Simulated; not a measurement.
# Surface energy of Nb(110) and the energy of a bulk-like layer from slabs of growing thickness

The (110) face is the close-packed face of body-centred cubic niobium and a common texture of its films. Its surface energy enters estimates of crystal shape, wetting and film growth. A slab calculation gives only the total energy of a film with two faces, so the part due to the faces has to be separated from a bulk part that is thousands of times larger. Here we do this with slabs of 4, 8 and 10 layers, predict the energy of a slab of 13, and then see what happens when the bulk energy is taken from a separate run.

## The straight line

Consider a slab of $N$ layers, one atom to a layer, with two equivalent faces of area $A$. Layers near a face differ in energy from layers in the bulk. The first approximation is that the slab is thick enough for the two faces not to feel each other. A further layer inserted in the middle then leaves both faces as they were and adds the energy $\varepsilon$ of one bulk atom:

$$E(N)=2A\gamma+N\varepsilon .$$

The second approximation is that the numerical error per layer is the same in all slabs, which requires the same cutoff, in-plane mesh and smearing throughout. That error is then absorbed in the slope, and the intercept is the energy of two faces.

To keep the digits, we take off a round multiple $N\varepsilon_0$:

$$y_N=E(N)-N\varepsilon_0=2A\gamma+Ns,\qquad s=\varepsilon-\varepsilon_0 .$$

Minimising the sum of squared deviations from this line gives

$$s=\frac{\sum_i (N_i-\bar N)(y_i-\bar y)}{S_{NN}},\qquad S_{NN}=\sum_i(N_i-\bar N)^2,\qquad 2A\gamma=\bar y-\bar N s .$$

If a bulk energy $\varepsilon'$ from elsewhere is used instead, the estimate from a single slab is

$$\gamma'(N)=\frac{E(N)-N\varepsilon'}{2A}=\gamma+\frac{N(\varepsilon-\varepsilon')}{2A}.$$

Any mismatch between $\varepsilon$ and $\varepsilon'$ is multiplied by $N$, so thicker slabs make the estimate worse.

## The data

The slabs are unrelaxed cuts at the measured lattice constant. The starting structure of one or more of the runs came from the Crystallography Open Database. The absolute energies depend on the treatment of the atomic cores; only their differences have physical meaning.

| quantity | symbol | value | unit | origin |
| --- | --- | --- | --- | --- |
| total energy of the slab of 4 layers, one atom a layer | $E_{4}$ | −18207.1130 | eV | computed [1] |
| total energy of the slab of 8 layers, one atom a layer | $E_{8}$ | −36416.2485 | eV | computed [1] |
| total energy of the slab of 10 layers, one atom a layer | $E_{10}$ | −45520.8079 | eV | computed [1] |
| area of the surface cell | $A$ | 7.7 | Å² | from the cell, at the measured lattice constant |
| round value near the energy a layer, taken off to keep the numbers small | $\varepsilon_0$ | −4552.28 | eV | chosen origin |
| energy an atom of bulk Nb, separate run at its relaxed volume | $\varepsilon'$ | −4552.2847 | eV | computed [2] |

[1] Computed: unnamed code, plane-wave DFT, PBE, built-in PAW.

[2] Computed: unnamed code, plane-wave PAW DFT, PBE; relaxation of a reference phase for chemical potentials.

Constants: 16.0218 J/m² per eV/Å².

## Fitting the three slabs

The reduced energies are

$$y_4=-18207.1130+4\times4552.28=2.0070\ \text{eV},$$

$$y_8=-36416.2485+8\times4552.28=1.9915\ \text{eV},$$

$$y_{10}=-45520.8079+10\times4552.28=1.9921\ \text{eV}.$$

The means are

$$\bar N=\frac{4+8+10}{3}=7.3333,\qquad \bar y=\frac{2.0070+1.9915+1.9921}{3}=1.9969\ \text{eV},$$

and the spread in thickness is

$$S_{NN}=(4-7.3333)^2+(8-7.3333)^2+(10-7.3333)^2=18.667 .$$

In the numerator of the slope, the slabs of 4 and 8 layers together contribute $-0.03727$ eV and the slab of 10 layers $-0.01280$ eV:

$$s=\frac{-0.03727-0.01280}{18.667}=-0.00268\ \text{eV}.$$

The energy of a bulk-like layer is therefore

$$\varepsilon=-4552.28-0.00268=-4552.2827\ \text{eV}.$$

The intercept and the surface energy follow, with 1 eV/Å$^2$ = 16.0218 J/m$^2$:

$$2A\gamma=1.9969+7.3333\times0.00268=2.017\ \text{eV},$$

$$\gamma=\frac{2.017}{2\times7.7}\times16.0218=2.10\ \text{J/m}^2 .$$

For 13 layers the line predicts

$$y_{13}=2.017-13\times0.00268=1.982\ \text{eV},$$

that is, a total energy of $13\varepsilon_0+1.982$ eV.

## Using the separate bulk energy

The slope and the separate bulk run differ by

$$\varepsilon-\varepsilon'=-4552.2827+4552.2847=0.0020\ \text{eV}=2.0\ \text{meV}.$$

With $\varepsilon'$, the slab of 10 layers gives

$$\gamma'=\frac{-45520.8079+10\times4552.2847}{2\times7.7}\times16.0218=\frac{2.039}{2\times7.7}\times16.0218=2.12\ \text{J/m}^2,$$

and each added layer shifts the estimate by

$$\frac{d\gamma'}{dN}=\frac{0.0020}{2\times7.7}\times16.0218=0.0021\ \text{J/m}^2 .$$

Ten such shifts account for the difference of 0.02 J/m$^2$ between $\gamma'$ and $\gamma$. The error is one per cent at 10 layers, and would be about ten per cent at a hundred.

| step | symbol | value | unit |
| --- | --- | --- | --- |
| energy of 4 layers less 4 ε₀ | $y_{4}$ | 2.0070 | eV |
| energy of 8 layers less 8 ε₀ | $y_{8}$ | 1.9915 | eV |
| energy of 10 layers less 10 ε₀ | $y_{10}$ | 1.9921 | eV |
| mean number of layers | $\bar N$ | 7.3333 | – |
| mean of y | $\bar y$ | 1.9969 | eV |
| sum of squared deviations of N | $S_{NN}$ | 18.667 | – |
| slope of y against N | $s$ | −0.00268 | eV |
| energy of a bulk-like layer | $\varepsilon$ | −4552.2827 | eV |
| intercept: energy of the two faces | $2A\gamma$ | 2.017 | eV |
| surface energy | $\gamma$ | 2.10 | J/m² |
| predicted energy of 13 layers less 13 ε₀ | $y_{13}$ | 1.982 | eV |
| slope less separate bulk energy | $\varepsilon - \varepsilon'$ | 2.0 | meV |
| estimate from the slab of 10 layers with the separate bulk energy | $\gamma'$ | 2.12 | J/m² |
| drift of that estimate an added layer | $d\gamma'/dN$ | 0.0021 | J/m² |

## How straight the line is

The slabs left out of the fit show where the first approximation begins to hold.

Slab energies: the other members of the series, which the estimate doesn't use (computed: unnamed code, plane-wave DFT, PBE, built-in PAW):

| layers | E − Nε₀ (eV) |
| --- | --- |
| 1 | 2.508 |
| 2 | 2.095 |
| 3 | 2.016 |
| 5 | 2.012 |
| 6 | 2.010 |

A single layer lies about 0.5 eV above the fitted line and a double layer about 0.08 eV. From three layers on, the slabs stay within about 10 meV of it, those of 5 and 6 layers being about 9 meV too high. This wobble is of the size expected from quantum-size oscillations, the discrete electron states across a thin film, together with the fixed mesh.

A wobble of 9 meV across the six layers spanned by the fit puts the slope in doubt by one or two meV. The mismatch of 2.0 meV is hardly larger, so the rate of drift found above is itself uncertain by a good part of its value. A real mismatch is nevertheless to be expected. The separate run was made at its relaxed volume, and the strain of the slabs can only raise their energy per layer. The relaxed volume is larger than that of the slabs by just under one per cent. In a metal as stiff as niobium such a strain costs somewhat less than 1 meV an atom, so it explains only part of the 2.0 meV. The different meshes and smearing widths can add a shift of either sign.

## Comparison with further slabs

| quantity | this estimate | held against | unit | estimate less reference |
| --- | --- | --- | --- | --- |
| energy of the 13-layer slab less 13 ε₀ | 1.982 | 1.986 (a) | eV | −0.0040 |
| surface energy | 2.10 | 2.09 (b) | J/m² | +0.010 (+0.5 %) |

(a) Full calculation, as in [1].

(b) Full calculation at the same level: line through the slabs of 10 and 13 layers.

The references are computed at the same level as the fitted slabs. The prediction for 13 layers is 4 meV too low, which is within the wobble, so the two agree.

The surface energies agree as well. Their reference is no sharper than the estimate: it shares the slab of 10 layers, and it rests on two thick slabs only three layers apart. An error in the slope enters the intercept multiplied by the mean thickness, and 1 meV a layer there already moves $\gamma$ by about 0.01 J/m$^2$, the whole difference.

## What the agreement says about niobium

In this metal the disturbance made by a (110) face is screened within a short distance. The layers of this close-packed face are also far apart, so a few of them suffice to separate the two faces, and the energy is then additive to within some meV. More open faces, with closely spaced layers, need more layers for the same separation. A slab with two different faces would yield only the sum of their surface energies.

The agreement tests the linear law and the numerical noise, not the functional. PBE tends to give surface energies of metals too low, while relaxing the atoms would lower the computed value by a further per cent or two. The 2.10 J/m$^2$ is thus the PBE value for an unrelaxed face, and a measured surface energy may well lie higher.

Measured cost of this study's runs, whether or not they are used above (PBE, Nb, cutoff 420 eV), on shared hosts:

| run | atoms | k-mesh | hardware | wall time |
| --- | --- | --- | --- | --- |
| SCF | 1 | 15×15×1 | 2 threads of Arm Neoverse N1 | 14 s |
| SCF | 2 | 15×15×1 | 2 threads of Arm Neoverse N1 | 22 s |
| SCF | 3 | 15×15×1 | 2 threads of Arm Neoverse N1 | 36 s |
| SCF | 4 | 15×15×1 | 2 threads of Arm Neoverse N1 | 48 s |
| SCF | 5 | 15×15×1 | 2 threads of Arm Neoverse N1 | 67 s |
| SCF | 6 | 15×15×1 | 2 threads of Arm Neoverse N1 | 91 s |
| SCF | 8 | 15×15×1 | 2 threads of Arm Neoverse N1 | 2.8 min |
| SCF | 10 | 15×15×1 | 2 threads of Arm Neoverse N1 | 4.1 min |
| SCF | 13 | 15×15×1 | 2 threads of Arm Neoverse N1 | 7.1 min |
| cell relaxation | 1 | 16×16×16 | 1 thread of Intel Xeon at 2.80GHz (Skylake/Cascade Lake) | 9.5 s |
